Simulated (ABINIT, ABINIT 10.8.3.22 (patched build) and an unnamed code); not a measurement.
# BeS (F-43m): one GW calculation in two programs

At matched settings, how closely do two programs agree for BeS (F-43m)?

Calculated with ABINIT 10.8.3.22 (patched build) and the unnamed code; PBE and many-body steps on it, plane waves.

Most raw output is cut from this account.

The database entry behind the starting cell differs from later determinations by our own check (0.1 to 0.3 % short, probably kX units), so it need not match the best structure at ambient conditions.

## 1. Set-up

The structure is cubic, space group F-43m (No. 216). Conventional cell: a = 4.850 Å, b = 4.850 Å, c = 4.850 Å, α = 90.00°, β = 90.00°, γ = 90.00°. Nearest to Be lie 4 S at 2.10 Å. Nearest to S lie 4 Be at 2.10 Å. Farther neighbours and most contacts between anions are not listed.

The cell and positions come from the Crystallography Open Database and are kept as given unless a step says otherwise.

## 2. Empty states on the mesh, 4×4×4 mesh, 98 bands

This step: ABINIT 10.8.3.22 (patched build); DFT, PBE, plane waves, norm-conserving pseudopotentials.

The sums over transitions need many empty states on a uniform mesh; this step solves for them.

Contents of run.abi:

```
acell 3*1.0 Angstrom
rprim 
  0.000000000000 2.425000000000 2.425000000000
  2.425000000000 -0.000000000000 2.425000000000
  2.425000000000 2.425000000000 -0.000000000000
ntypat 2
znucl 4 16
natom 2
typat 1 2
xred 
  0.000000000000 0.000000000000 0.000000000000
  0.250000000000 0.250000000000 0.250000000000
pp_dirpath "pseudos"
pseudos "Be.upf, S.upf"
ecut 38
ngkpt 4 4 4
nshiftk 1
shiftk 0 0 0
kptopt 1
chksymbreak 0
iscf -2
irdden 1
istwfk *1
nband 98
nbdbuf 8
tolwfr 1e-09
nstep 60
prtvol 0
indata_prefix "in"
outdata_prefix "out"
tmpdata_prefix "tmp"
```

On the command line:

```
> abinit run.abi > log
```

This step gave:

- gap: 3.114 eV
- k of the valence top: 0, 0, 0
- k of the conduction bottom: 0.5, 0.5, 0
- least direct gap: 5.664 eV
- k points computed: 8
- lowest point of the top converged band, above the valence top: 105.8294 eV

On this mesh the gap is 3.114 eV.

The density comes from a self-consistent run that is not shown.

## 3. Screening, 4×4×4 mesh, 39 bands, screening to 141.5 eV

The RPA dielectric matrix is built and inverted for each q.

This step: RPA screening on PBE, plane waves, norm-conserving pseudopotentials.

Edit run.abi of step 2 so:

```diff
@@ -20,10 +20,11 @@
 chksymbreak 0
-iscf -2
-irdden 1
 istwfk *1
-nband 98
-nbdbuf 8
-tolwfr 1e-09
-nstep 60
-prtvol 0
+occopt 1
+irdwfk 1
+optdriver 3
+nband 39
+ecuteps 5.2
+inclvkb 2
+awtr 1
+symchi 1
 indata_prefix "in"
```

On the command line:

```
> abinit run.abi > log
```

Numbers from this step:

- ε∞ with local fields, on this mesh, along the program's q direction: 5.731
- the same without local fields: 6.634
- plasma frequency: 21.99 eV
- plane waves in the screening matrix: 113

Local fields lower ε∞ by 14 %. On a Γ-centred mesh this coarse the value itself is usually too large, while a short band sum pulls it down.

## 4. ABINIT, norm-conserving, Godby-Needs plasmon pole

The self-energy is evaluated for the states that the input lists, and the levels follow from it, in one-shot runs by the linearised quasiparticle equation.

This step: G0W0 on PBE, plane waves, norm-conserving pseudopotentials.

Edit run.abi of step 3 so:

```diff
@@ -23,8 +23,17 @@
 irdwfk 1
-optdriver 3
+optdriver 4
 nband 39
+gwcalctyp 0
+ecutsigx 38
+symsigma 1
+nkptgw 2
+kptgw 
+  0.0000000000 0.0000000000 0.0000000000
+  0.5000000000 0.5000000000 0.0000000000
+bdgw 
+  3 8
+  4 7
 ecuteps 5.2
-inclvkb 2
-awtr 1
-symchi 1
+irdscr 1
+ppmodel 1
 indata_prefix "in"
```

On the command line:

```
> abinit run.abi > log
```

Numbers from this step:

| Property | Result |
| --- | --- |
| G0W0 gap on the points computed | 4.42 eV |
| starting gap on the mesh | 3.114 eV |
| k of the valence top | 0, 0, 0 |
| k of the conduction bottom | 0.5, 0.5, 0 |
| Z at the valence top | 0.796 |
| Z at the conduction bottom | 0.826 |
| least direct G0W0 gap on the computed points | 7.240 eV |

The gap on the mesh goes from 3.11 eV to 4.42 eV, a correction of +1.31 eV.

## 5. Screening, 4×4×4 mesh, 39 bands, screening to 141.5 eV

This step: RPA screening on PBE, plane waves, norm-conserving pseudopotentials.

Edit run.abi of step 4 so:

```diff
@@ -23,17 +23,14 @@
 irdwfk 1
-optdriver 4
+optdriver 3
 nband 39
-gwcalctyp 0
-ecutsigx 38
-symsigma 1
-nkptgw 2
-kptgw 
-  0.0000000000 0.0000000000 0.0000000000
-  0.5000000000 0.5000000000 0.0000000000
-bdgw 
-  3 8
-  4 7
 ecuteps 5.2
-irdscr 1
-ppmodel 1
+inclvkb 2
+awtr 1
+symchi 1
+gwcalctyp 2
+nfreqre 16
+freqremax 40 eV
+nfreqim 8
+spmeth 1
+nomegasf 120
 indata_prefix "in"
```

On the command line:

```
> abinit run.abi > log
```

This step gave:

```yaml
eps_infinity_with_local_fields_on_this_mesh_along_the_program_s_q_direction: 5.779
the_same_without_local_fields: 6.695
plasma_frequency: 21.99 eV
plane_waves_in_the_screening_matrix: 113
```

## 6. ABINIT, norm-conserving, contour deformation

This step: G0W0 on PBE, plane waves, norm-conserving pseudopotentials.

Edit run.abi of step 5 so:

```diff
@@ -23,14 +23,16 @@
 irdwfk 1
-optdriver 3
+optdriver 4
 nband 39
+gwcalctyp 2
+ecutsigx 38
+symsigma 1
+nkptgw 2
+kptgw 
+  0.0000000000 0.0000000000 0.0000000000
+  0.5000000000 0.5000000000 0.0000000000
+bdgw 
+  3 8
+  4 7
 ecuteps 5.2
-inclvkb 2
-awtr 1
-symchi 1
-gwcalctyp 2
-nfreqre 16
-freqremax 40 eV
-nfreqim 8
-spmeth 1
-nomegasf 120
+irdscr 1
 indata_prefix "in"
```

On the command line:

```
> abinit run.abi > log
```

Numbers from this step:

* G0W0 gap on the points computed: 4.440 eV
* starting gap on the mesh: 3.114 eV
* k of the valence top: 0, 0, 0
* k of the conduction bottom: 0.5, 0.5, 0
* Z at the valence top: 0.789
* Z at the conduction bottom: 0.821
* least direct G0W0 gap on the computed points: 7.230 eV

Against G0W0 in ABINIT (4×4×4 mesh, 39 bands, screening to 141.5 eV, Godby-Needs plasmon pole), the gap moves by +0.020 eV.

## 7. The unnamed code, norm-conserving, Godby-Needs plasmon pole

This step: unnamed code; G0W0 on PBE, plane waves, norm-conserving pseudopotentials.

Now the one-shot GW correction: screening in the RPA, then the self-energy of the levels asked for.

Contents of input.yaml:

```yaml
crystal:
  lattice:
    - [0.0, 2.425, 2.425]
    - [2.425, 0.0, 2.425]
    - [2.425, 2.425, 0.0]
  atoms:
    - { symbol: Be, position: [0.0, 0.0, 0.0] }
    - { symbol: S, position: [0.25, 0.25, 0.25] }
kpoints:
  mp_grid: { grid: [4, 4, 4] }
hamiltonian:
  xc: pbe
  pseudopotentials: { kind: nc, accuracy: standard }
scf:
  occupations: { method: fixed }
gw:
  n_empty_bands: 34
  ecut_chi: 141.5
  qp_bands: [v2, c2]
  qp_kpoints: [[0.0, 0.0, 0.0], [0.5, 0.5, 0.0]]
  screening: { model: godby_needs }
  pair_densities: pseudo
  plasmon_pole_fit_frequency: 21.9874
basis:
  ecutwfc: 1034.03
```

On the command line:

```
> dft run input.yaml --threads 1 --pin off --max-ram 1382MiB --backend cpu --events-out ev --progress --plain --runs-dir out
```

The job ended after 7.9 s (1 thread; peak memory 0.27 GiB).

Numbers from this step:

| Property | Result |
| --- | --- |
| G0W0 gap on the points computed | 4.428 eV |
| starting gap on the mesh | 3.101 eV |
| Z at the valence top | 0.7936 |
| Z at the conduction bottom | 0.8238 |
| k of the valence top | 0, 0, 0 |
| k of the conduction bottom | 0, -0.5, -0.5 |
| gap by the linearised equation | 4.434 eV |

Against G0W0 in ABINIT (4×4×4 mesh, 39 bands, screening to 141.5 eV, Godby-Needs plasmon pole), the gap moves by +0.008 eV.

## 8. The unnamed code, PAW, contour deformation

This step: G0W0 on PBE, plane waves, PAW.

input.yaml, the sections that differ from step 7:

```yaml
hamiltonian:
  xc: pbe
gw:
  n_empty_bands: 34
  ecut_chi: 141.5
  qp_bands: [v2, c2]
  qp_kpoints: [[0.0, 0.0, 0.0], [0.5, 0.5, 0.0]]
  screening: { model: contour_deformation }
# crystal, kpoints, scf: as in step 7
# basis: removed
```

Elapsed: 3.4 s, on 1 thread; peak memory 0.25 GiB.

This step gave:

```
G0W0 gap on the points computed : 4.249 eV
starting gap on the mesh        : 3.097 eV
Z at the valence top            : 0.7905
Z at the conduction bottom      : 0.8200
k of the valence top            : 0, 0, 0
k of the conduction bottom      : 0, -0.5, -0.5
gap by the linearised equation  : 4.254 eV
```

Against G0W0 in ABINIT (4×4×4 mesh, 39 bands, screening to 141.5 eV, contour deformation), the gap moves by −0.191 eV.

## 9. The unnamed code, norm-conserving, contour deformation

This step: G0W0 on PBE, plane waves, norm-conserving pseudopotentials.

Edit input.yaml of step 8 so:

```diff
@@ -12,2 +12,3 @@
   xc: pbe
+  pseudopotentials: { kind: nc, accuracy: standard }
 scf:
@@ -20 +21,4 @@
   screening: { model: contour_deformation }
+  pair_densities: pseudo
+basis:
+  ecutwfc: 1034.03
```

It took 7.8 s on 1 thread; peak memory 0.24 GiB.

Numbers from this step:

- G0W0 gap on the points computed: 4.443 eV
- starting gap on the mesh: 3.101 eV
- k of the valence top: 0, 0, 0
- k of the conduction bottom: 0, -0.5, -0.5
- gap by the linearised equation: 4.450 eV

Against G0W0 in ABINIT (4×4×4 mesh, 39 bands, screening to 141.5 eV, contour deformation), the gap moves by +0.003 eV.

## 10. The runs together

Times are wall times on the hardware named with each run, good to a factor of about two.

| run | mesh | bands | screening cutoff (eV) | DFT gap (eV) | gap on the mesh (eV) | direct (eV) | ε∞ used | time |
| --- | --- | --- | --- | --- | --- | --- | --- | --- |
| ABINIT, norm-conserving, Godby-Needs plasmon pole | 4×4×4 | 39 | 141.5 | 3.114 | 4.420 | 7.240 | 5.73 | - |
| ABINIT, norm-conserving, contour deformation | 4×4×4 | 39 | 141.5 | 3.114 | 4.440 | 7.230 | 5.78 | - |
| unnamed code, norm-conserving, Godby-Needs plasmon pole | 4×4×4 | 39 | 141.5 | 3.101 | 4.428 | - | 5.75 | 7.9 s |
| unnamed code, PAW, contour deformation | 4×4×4 | 38 | 141.5 | 3.097 | 4.249 | - | 5.75 | 3.4 s |
| unnamed code, norm-conserving, contour deformation | 4×4×4 | 39 | 141.5 | 3.101 | 4.443 | - | 5.75 | 7.8 s |

## 11. Outcome

| Quantity | Value |
| --- | --- |
| ABINIT, norm-conserving, Godby-Needs plasmon pole | 4.420 eV |
| ABINIT, norm-conserving, contour deformation | 4.440 eV |
| unnamed code, norm-conserving, Godby-Needs plasmon pole | 4.428 eV |
| unnamed code, PAW, contour deformation | 4.249 eV |
| unnamed code, norm-conserving, contour deformation | 4.443 eV |
| known limits | not at the basis limit; coarse k mesh |

What this shows: unnamed code, norm-conserving, Godby-Needs plasmon pole lies +0.008 eV from ABINIT, norm-conserving, Godby-Needs plasmon pole; the starts differ by −0.013 eV and the shifts by +0.021 eV. The unnamed code solves the quasiparticle equation for its root while ABINIT linearises it; linearised, the unnamed code gives 4.434 eV, +0.014 eV from ABINIT. The unnamed code, PAW, contour deformation lies −0.191 eV from ABINIT, norm-conserving, contour deformation; the starts differ by −0.017 eV and the shifts by −0.175 eV. The unnamed code solves the quasiparticle equation for its root while ABINIT linearises it; linearised, the unnamed code gives 4.254 eV, −0.186 eV from ABINIT. The unnamed code, norm-conserving, contour deformation lies +0.003 eV from ABINIT, norm-conserving, contour deformation; the starts differ by −0.013 eV and the shifts by +0.016 eV. The unnamed code solves the quasiparticle equation for its root while ABINIT linearises it; linearised, the unnamed code gives 4.450 eV, +0.010 eV from ABINIT. Rows with PAW differ in potentials and in the treatment of core-valence exchange; only pairs with norm-conserving files and the same frequency model test the programs themselves. The unnamed code builds its density on the GW mesh itself and its time holds the whole chain; ABINIT read a density from a denser mesh. Bands and cutoff are finite, so the gap is not at the basis limit. The miss can reach some tenths of an eV and take either sign; the mesh is an error of its own. In the G0W0 runs levels were corrected at 2 k points alone, so a gap called «on the mesh» is the least over those, and an edge elsewhere would be missed. The 4×4×4 mesh is coarse for this cell (its supercell is 14 Å along the shortest edge). The RPA ε∞ on it, from the PBE start, is 5.75; such meshes misread the long-range screening, most where the gap is narrow.

[Paths, hosts, dates, memory and timing lines, banners, echoed tables and standing remarks are left out of the program output.]

[Logs are printed without paths, hosts, clocks, repeated set-up lines and the standing remarks that a program may print on its own settings, such as how far it seeks lower states.]

[Runs of the session that timed out or met a known fault of the program may be left out.]

[Hosts, paths, dates, database ids (printed as entryN), source tags and the programs' standing remarks are cut or masked in the printed files.]

[G0W0 gaps are taken among the corrected bands and points alone; a level outside them can change the order at an edge.]

[Where the unnamed code stands beside ABINIT at settings called matched, ABINIT's density can come from a denser mesh and the files from another edition; pairs whose starting gaps differed by over 0.03 eV were left out, so agreement reads better than it is.]
